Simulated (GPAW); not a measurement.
**BN (Fmm2): G0W0 on several meshes in GPAW**

Aim: the GW shift of BN (Fmm2) against the k mesh.

Main program and level: GPAW 26.7.0; LDA and many-body steps on it, plane waves.

**1. The starting structure**

It takes space group Fmm2 (No. 42, orthorhombic). The conventional cell has a = 2.503 Å, b = 6.991 Å, c = 4.332 Å, α = 90.00°, β = 90.00°, γ = 90.00°. Nearest to B lie 3 N at 1.44 Å. Nearest to N lie 3 B at 1.44 Å. Farther neighbours and most contacts between anions are not listed.

Structure file:

```
B N
1.0
     0.00000    3.49532    2.16609
     1.25163    0.00000    2.16609
     1.25163    3.49532    0.00000
B N
1 1
Direct
  0.00005 0.00005 0.99995
  0.66667 0.66667 0.33333
```

The cell and positions are those that the Materials Project relaxed with its own functionals (PBE, PBE+U or r2SCAN), kept fixed. This is not the form that BN usually takes at ambient conditions.

**2. Empty states on the mesh, 6×6×6 mesh, 97 bands**

This step: GPAW 26.7.0; DFT, LDA, plane waves, PAW.

The sums over transitions need many empty states on a uniform mesh; this step solves for them.

File run.py:

```python
import json
import numpy as np
from gpaw.mpi import world
from gpaw import GPAW

calc = GPAW('gs.gpw').fixed_density(kpts={'size': (6, 6, 6), 'gamma': True},
    parallel={'domain': 1, 'band': 1},
    txt='nscf.txt')
calc.diagonalize_full_hamiltonian(nbands=97)
calc.write('full.gpw', mode='all')
res = {}
kpts = calc.get_ibz_k_points()
res['kpts'] = kpts
res['eigenvalues'] = [calc.get_eigenvalues(kpt=k) for k in range(len(kpts))]
res['n_electrons'] = calc.get_number_of_electrons()

if world.rank == 0:
    with open('result.json', 'w') as f:
        json.dump(res, f, default=lambda x: x.tolist())
```

Started as:

```sh
$ mpirun -n 4 gpaw python run.py
```

Numbers of over 12 decimals in the logs are rounded to 6 here.

The log of the run:

```text
Diagonalizing LCAO Hamiltonian
Converting LCAO to pw mode
convergence criteria:
- Maximum integral of absolute [eigenst]ate change: 4e-08 eV^2 / valence electron
maximum number of iterations: 100

SCF iterations
|iter     |     time |      energy | eigst |  dens |
|iter:   1|  |             | +1.67 |       |
|iter:   2|  |             | +0.68 |       |
|iter:   3|  |             | -1.06 |       |
|iter:   4|  |             | -2.68 |       |
|iter:   5|  |             | -4.26 |       |
|iter:   6|  |             | -5.67 |       |
|iter:   7|  |             | -7.03 |       |
|iter:   8|  |             | -7.95c|       |
SCF steps: 8
  __  _  _
 | _ |_)|_||  |
 |__||  | ||/\| - 26.7.0

Input parameters:
  mode=PW(ecut=600.0),
  convergence={'density': 1e-06, 'bands': -3},
  gpts=array([24, 24, 24]),
  kpts=MonkhorstPack(size=(6, 6, 6), gamma=True),
  maxiter=100,
  nbands=11,
  occupations=Occupations(name='fermi-dirac', width=0.001, fixmagmom=False),
  parallel={'domain': 1, 'band': 1},
  xc=XC(name='LDA')
Matrix size: 634x634
# Writing to full.gpw (mode='all')
  [... matrices ...]

timing:  # [seconds]
  Total: 14.988  # ━━━━━━━━━━━━━━━━━━━━━━━━━━━━━━━━━━━━━━━━━━━━━━━━━━━━━━━━━━
```

It took 95 s on 4 MPI ranks of Arm Neoverse N1, shared host; peak memory 0.83 GiB.

Numbers from this step:

| Item | Value |
| --- | --- |
| gap | 3.651 eV |
| k of the valence top | 0.5, 0.3333, -0.1667 |
| k of the conduction bottom | 0, 0.5, 0.5 |
| least direct gap | 4.409 eV |
| k points computed | 46 |
| lowest point of the top converged band, above the valence top | 146.1959 eV |

On this mesh the gap is 3.651 eV.

**3. 6×6×6**

G0W0 replaces the xc potential by the self-energy, built once from these orbitals. Only a window of levels is corrected, while the sums run over the empty bands that the input names.

This step: G0W0 on LDA, plane waves, PAW.

File run.py:

```python
import json
import numpy as np
from gpaw.mpi import world
from gpaw.response.g0w0 import G0W0

gw = G0W0('full.gpw',
    filename='gw',
    kpts=[0, 2, 3, 38],
    bands=(2, 6),
    ecut=96,
    nbands=40,
    integrate_gamma='WS',
    ppa=True)
gw.calculate()
res = {mode: {k: v for k, v in r.items() if k != 'sigma_eskwn'}
       for mode, r in gw.all_results.items()}

if world.rank == 0:
    with open('result.json', 'w') as f:
        json.dump(res, f, default=lambda x: x.tolist())
```

Started as:

```sh
$ mpirun -n 4 gpaw python run.py
```

The log of the run:

```text
Using integrator: PointIntegrator
FrequencyGridDescriptor(from 0.000+0.000j to 0.000+27.211j eV, 2 points)
Nonperiodic BCs:  [False False False]
Using integrator: PointIntegrator
FrequencyGridDescriptor(from 0.000+0.000j to 0.000+27.211j eV, 2 points)
Nonperiodic BCs:  [False False False]
  ___  _ _ _
 |   || | | |
 | | || | | |
 |__ ||_____|
 |___|

BZ k-points: Symmetries present (total): 4

  [... matrices ...]
216 k-points: 6 x 6 x 6 Monkhorst-Pack grid + [1/12,1/12,1/12]
46 k-points in the irreducible part of the Brillouin zone
       k-points in crystal coordinates                weights
   0:     0.00000000    0.00000000    0.00000000          1/216
   1:     0.00000000    0.16666667    0.16666667          2/216
   2:     0.00000000    0.33333333    0.33333333          2/216
   3:     0.00000000    0.50000000    0.50000000          1/216
   4:     0.16666667   -0.33333333    0.50000000          2/216
   5:     0.16666667    0.00000000    0.16666667          2/216
   6:     0.16666667    0.16666667    0.00000000          2/216
   7:     0.16666667    0.16666667    0.16666667          8/216
   8:     0.16666667    0.16666667    0.33333333          4/216
   9:     0.16666667    0.33333333    0.16666667          4/216
          ...
  45:     0.50000000    0.50000000    0.50000000          4/216

Distributing spins, k-points and bands (1 x 4 x 4) over 4 processes
Number of blocks: 1

Quasi particle states:
k-points (IBZ indices): [0, 2, 3, 38]
Band range: (2, 6)
  [... matrices ...]
Computational parameters:
Plane wave cut-off: 96 eV
Number of bands: 40
Coulomb cutoff: None
Broadening: 0.1 eV

fxc modes: GW
Kernel: RPA
Using Godby-Needs plasmon-pole approximation:
  Fitting energy: i*E0, E0 = 1.000 Hartree
Summing all q:

Calculating screened Coulomb potential
No Coulomb truncation
FrequencyGridDescriptor(from 0.000+0.000j to 0.000+27.211j eV, 2 points)
Removing empty qpoint cache files...

Calculating chi0 body with:
    Ground state adapter containing:
    Number of spins: 1
    Number of kpoints: 216
    Number of irreducible kpoints: 46
    Number of completely occupied states: 4
    Number of partially occupied states: 4
    Occupied states memory: 0.84375 M / cpu

    Linear response parametrization:
    q_c: [1.3877787807814457e-17, 1.3877787807814457e-17, 1.3877787807814457e-17]
    Number of frequency points: 2
    Planewave cutoff: 96.0
    Number of bands: 40
    Number of planewaves: 31
    Broadening (eta): 1e-06
    comm.size: 4
    kncomm.size: 4
    blockcomm.size: 1

    Memory estimate of potentially large arrays:
        chi0_wGG: 0.029327 M / cpu
Integrating chi0 body.

Symmetries of q_c:
    Direct symmetries (Uq -> q): 4
    Indirect symmetries (TUq -> q): 4
In total 8 allowed symmetries.

  [... matrices ...]
46 groups of equivalent kpoints. 78.703704% reduction.

Integral kind: response function
Integrating chi0 head and wings.

Symmetries of q_c:
    Direct symmetries (Uq -> q): 4
    Indirect symmetries (TUq -> q): 4
In total 8 allowed symmetries.

  [... matrices ...]
46 groups of equivalent kpoints. 78.703704% reduction.

Integral kind: response function wings

Calculating chi0 body with:
    Ground state adapter containing:
    Number of spins: 1
    Number of kpoints: 216
    Number of irreducible kpoints: 46
    Number of completely occupied states: 4
    Number of partially occupied states: 4
[... the further q-points ...]

Results:
f:      Occupation numbers
eps:     KS-eigenvalues [eV]
vxc:     KS vxc [eV]
exx:     Exact exchange [eV]
sigma:   Self-energies [eV]
dsigma:  Self-energy derivatives
Z:       Renormalization factors
qp:      QP-energies [eV]

k-point 0 (0): (0.000, 0.000, 0.000)                GW
band       f     eps     vxc     exx   sigma  dsigma       Z      qp
                                                                   GW
   2   1.000   1.945 -19.372 -23.602   3.523  -0.232   0.812   1.370
   3   1.000   1.957 -19.386 -23.613   3.518  -0.232   0.812   1.382
   4   0.000   7.884  -9.040  -4.478  -3.700  -0.168   0.856   8.623
   5   0.000  14.774 -15.464  -8.168  -4.581  -0.201   0.833  17.034

k-point 1 (2): (0.000, 0.333, 0.333)                GW
band       f     eps     vxc     exx   sigma  dsigma       Z      qp
                                                                   GW
   2   1.000  -3.754 -17.516 -24.011   4.706  -0.276   0.784  -5.156
   3   1.000   3.124 -17.046 -20.186   2.544  -0.238   0.808   2.643
[...]
k-point 2 (3): (0.000, 0.500, 0.500)                GW
band       f     eps     vxc     exx   sigma  dsigma       Z      qp
                                                                   GW
[...]
k-point 3 (38): (0.500, 0.333, -0.167)                GW
band       f     eps     vxc     exx   sigma  dsigma       Z      qp
                                                                   GW
[...]
3   1.000   3.368 -17.399 -20.444   2.527  -0.239   0.807   2.950
   4   0.000   8.137 -12.276  -6.385  -4.231  -0.203   0.831   9.517
   5   0.000  15.853 -11.941  -5.349  -4.842  -0.219   0.820  17.289
```

Elapsed: 3 min, on 4 MPI ranks; peak memory 1.2 GiB.

Numbers from this step:

```yaml
g0w0_gap_on_the_mesh: 5.205 eV
least_direct_g0w0_gap_on_the_computed_points: 6.166 eV
z_at_the_valence_top: 0.8073
z_at_the_conduction_bottom: 0.8412
starting_gap_on_the_mesh: 3.651 eV
k_of_the_valence_top: 0.5, 0.3333, -0.1667
k_of_the_conduction_bottom: 0, 0.5, 0.5
```

The gap on the mesh goes from 3.65 eV to 5.21 eV, a correction of +1.55 eV.

**4. Empty states on the mesh, 4×4×4 mesh, 50 bands**

This step: DFT, LDA, plane waves, PAW.

File run.py:

```python
import json
import numpy as np
from gpaw.mpi import world
from gpaw import GPAW

calc = GPAW('gs.gpw').fixed_density(kpts={'size': (4, 4, 4), 'gamma': True},
    parallel={'domain': 1, 'band': 1},
    txt='nscf.txt')
calc.diagonalize_full_hamiltonian(nbands=50)
calc.write('full.gpw', mode='all')
res = {}
kpts = calc.get_ibz_k_points()
res['kpts'] = kpts
res['eigenvalues'] = [calc.get_eigenvalues(kpt=k) for k in range(len(kpts))]
res['n_electrons'] = calc.get_number_of_electrons()

if world.rank == 0:
    with open('result.json', 'w') as f:
        json.dump(res, f, default=lambda x: x.tolist())
```

Started as:

```sh
$ mpirun -n 4 gpaw python run.py
```

The log of the run:

```text
Diagonalizing LCAO Hamiltonian
Converting LCAO to pw mode
convergence criteria:
- Maximum integral of absolute [eigenst]ate change: 4e-08 eV^2 / valence electron
maximum number of iterations: 100

SCF iterations
|iter     |     time |      energy | eigst |  dens |
|iter:   1|  |             | +1.69 |       |
|iter:   2|  |             | +0.68 |       |
|iter:   3|  |             | -1.01 |       |
|iter:   4|  |             | -2.62 |       |
|iter:   5|  |             | -4.22 |       |
|iter:   6|  |             | -5.68 |       |
|iter:   7|  |             | -7.14 |       |
|iter:   8|  |             | -7.96c|       |
SCF steps: 8
  __  _  _
 | _ |_)|_||  |
 |__||  | ||/\| - 26.7.0

Input parameters:
  mode=PW(ecut=600.0),
  convergence={'density': 1e-06, 'bands': -3},
  gpts=array([24, 24, 24]),
  kpts=MonkhorstPack(size=(4, 4, 4), gamma=True),
  maxiter=100,
  nbands=11,
  occupations=Occupations(name='fermi-dirac', width=0.001, fixmagmom=False),
  parallel={'domain': 1, 'band': 1},
  xc=XC(name='LDA')
Matrix size: 641x641
# Writing to full.gpw (mode='all')
  [... matrices ...]

timing:  # [seconds]
  Total: 4.349  # ━━━━━━━━━━━━━━━━━━━━━━━━━━━━━━━━━━━━━━━━━━━━━━━━━━━━━━━━━━━
```

Wall time 10 s (4 MPI ranks); peak memory 0.82 GiB.

This step gave:

- gap: 4.166 eV
- k of the valence top: 0.5, 0.5, 0
- k of the conduction bottom: 0, 0.5, 0.5
- least direct gap: 5.140 eV
- k points computed: 18
- lowest point of the top converged band, above the valence top: 92.7722 eV

On this mesh the gap is 4.166 eV.

**5. 4×4×4**

This step: G0W0 on LDA, plane waves, PAW.

File run.py:

```python
import json
import numpy as np
from gpaw.mpi import world
from gpaw.response.g0w0 import G0W0

gw = G0W0('full.gpw',
    filename='gw',
    kpts=[0, 2, 15],
    bands=(2, 6),
    ecut=96,
    nbands=40,
    integrate_gamma='WS',
    ppa=True)
gw.calculate()
res = {mode: {k: v for k, v in r.items() if k != 'sigma_eskwn'}
       for mode, r in gw.all_results.items()}

if world.rank == 0:
    with open('result.json', 'w') as f:
        json.dump(res, f, default=lambda x: x.tolist())
```

Started as:

```sh
$ mpirun -n 4 gpaw python run.py
```

The log of the run:

```text
Using integrator: PointIntegrator
FrequencyGridDescriptor(from 0.000+0.000j to 0.000+27.211j eV, 2 points)
Nonperiodic BCs:  [False False False]
Using integrator: PointIntegrator
FrequencyGridDescriptor(from 0.000+0.000j to 0.000+27.211j eV, 2 points)
Nonperiodic BCs:  [False False False]
  ___  _ _ _
 |   || | | |
 | | || | | |
 |__ ||_____|
 |___|

BZ k-points: Symmetries present (total): 4

  [... matrices ...]
64 k-points: 4 x 4 x 4 Monkhorst-Pack grid + [1/8,1/8,1/8]
18 k-points in the irreducible part of the Brillouin zone
       k-points in crystal coordinates                weights
   0:     0.00000000    0.00000000    0.00000000          1/64
   1:     0.00000000    0.25000000    0.25000000          2/64
   2:     0.00000000    0.50000000    0.50000000          1/64
[...]
9:     0.25000000    0.50000000    0.25000000          4/64
          ...
  17:     0.50000000    0.50000000    0.50000000          4/64

Distributing spins, k-points and bands (1 x 3 x 4) over 4 processes
Number of blocks: 1

Quasi particle states:
k-points (IBZ indices): [0, 2, 15]
Band range: (2, 6)
  [... matrices ...]
Computational parameters:
Plane wave cut-off: 96 eV
Number of bands: 40
Coulomb cutoff: None
Broadening: 0.1 eV

fxc modes: GW
Kernel: RPA
Using Godby-Needs plasmon-pole approximation:
  Fitting energy: i*E0, E0 = 1.000 Hartree
Summing all q:

Calculating screened Coulomb potential
No Coulomb truncation
FrequencyGridDescriptor(from 0.000+0.000j to 0.000+27.211j eV, 2 points)
Removing empty qpoint cache files...

Calculating chi0 body with:
    Ground state adapter containing:
    Number of spins: 1
    Number of kpoints: 64
    Number of irreducible kpoints: 18
    Number of completely occupied states: 4
    Number of partially occupied states: 4
[...]
chi0_wGG: 0.029327 M / cpu
Integrating chi0 body.

Symmetries of q_c:
    Direct symmetries (Uq -> q): 4
    Indirect symmetries (TUq -> q): 4
In total 8 allowed symmetries.

  [... matrices ...]
18 groups of equivalent kpoints. 71.875% reduction.

Integral kind: response function
Integrating chi0 head and wings.

Symmetries of q_c:
    Direct symmetries (Uq -> q): 4
    Indirect symmetries (TUq -> q): 4
In total 8 allowed symmetries.

  [... matrices ...]
18 groups of equivalent kpoints. 71.875% reduction.

Integral kind: response function wings

Calculating chi0 body with:
    Ground state adapter containing:
    Number of spins: 1
    Number of kpoints: 64
    Number of irreducible kpoints: 18
    Number of completely occupied states: 4
    Number of partially occupied states: 4
    Occupied states memory: 0.84375 M / cpu

    Linear response parametrization:
[... the further q-points ...]

Results:
f:      Occupation numbers
eps:     KS-eigenvalues [eV]
vxc:     KS vxc [eV]
exx:     Exact exchange [eV]
sigma:   Self-energies [eV]
dsigma:  Self-energy derivatives
Z:       Renormalization factors
qp:      QP-energies [eV]

k-point 0 (0): (0.000, 0.000, 0.000)                GW
band       f     eps     vxc     exx   sigma  dsigma       Z      qp
                                                                   GW
   2   1.000   1.945 -19.372 -23.671   3.535  -0.233   0.811   1.324
   3   1.000   1.957 -19.386 -23.682   3.532  -0.232   0.811   1.338
   4   0.000   7.884  -9.040  -4.461  -3.716  -0.167   0.857   8.624
[...]
k-point 1 (2): (0.000, 0.500, 0.500)                GW
band       f     eps     vxc     exx   sigma  dsigma       Z      qp
                                                                   GW
[...]
k-point 2 (15): (0.500, 0.500, 0.000)                GW
band       f     eps     vxc     exx   sigma  dsigma       Z      qp
                                                                   GW
[...]
4   0.000   9.023 -12.951  -6.731  -4.364  -0.210   0.827  10.557
   5   0.000  12.698 -13.365  -7.195  -4.465  -0.186   0.843  14.136
```

Elapsed: 30 s, on 4 MPI ranks; peak memory 0.91 GiB; 2 min of CPU time.

This step gave:

| Item | Value |
| --- | --- |
| G0W0 gap on the points computed | 5.847 eV |
| least direct G0W0 gap on the computed points | 7.033 eV |
| Z at the valence top | 0.8051 |
| Z at the conduction bottom | 0.8411 |
| starting gap on the mesh | 4.166 eV |
| k of the valence top | 0.5, 0.5, 0 |
| k of the conduction bottom | 0, 0.5, 0.5 |

Against G0W0 in GPAW (6×6×6 mesh, 40 bands, screening to 96 eV, Godby-Needs plasmon pole), the gap moves by +0.641 eV.

**6. Side by side**

Times are wall times on 4 MPI ranks of Arm Neoverse N1, shared host, good to a factor of about two.

```tsv
run	mesh	bands	screening cutoff (eV)	DFT gap (eV)	gap on the mesh (eV)	direct (eV)	time
6×6×6	6×6×6	40	96	3.651	5.205	6.166	3 min
4×4×4	4×4×4	40	96	4.166	5.847	7.033	30 s
```

**7. Outcome**

```
6×6×6        : 5.205 eV
4×4×4        : 5.847 eV
known limits : not at the basis limit; coarse k mesh
```

**Reading.** 4×4×4: +0.641 eV against 6×6×6, +0.514 eV of it in the start. Bands and cutoff are finite, so the gap is not at the basis limit. The miss can reach some tenths of an eV and take either sign; the mesh is an error of its own. These stock PAW sets were not made for GW. A denser mesh or path gives a starting gap of 3.58 eV: the GW mesh misses a band edge, so its gaps are not the fundamental one. The 6×6×6 mesh is coarse for this cell, which bears on the long-range parts of exchange and screening.

[Paths, hosts, dates, memory and timing lines, banners, echoed tables and standing remarks are left out of the program output.]

[Logs are printed without paths, hosts, clocks, repeated set-up lines and the standing remarks that a program may print on its own settings, such as how far it seeks lower states.]

[Runs of the session that timed out or met a known fault of the program may be left out.]

[Hosts, paths, dates, database ids (printed as entryN), source tags and the programs' standing remarks are cut or masked in the printed files.]
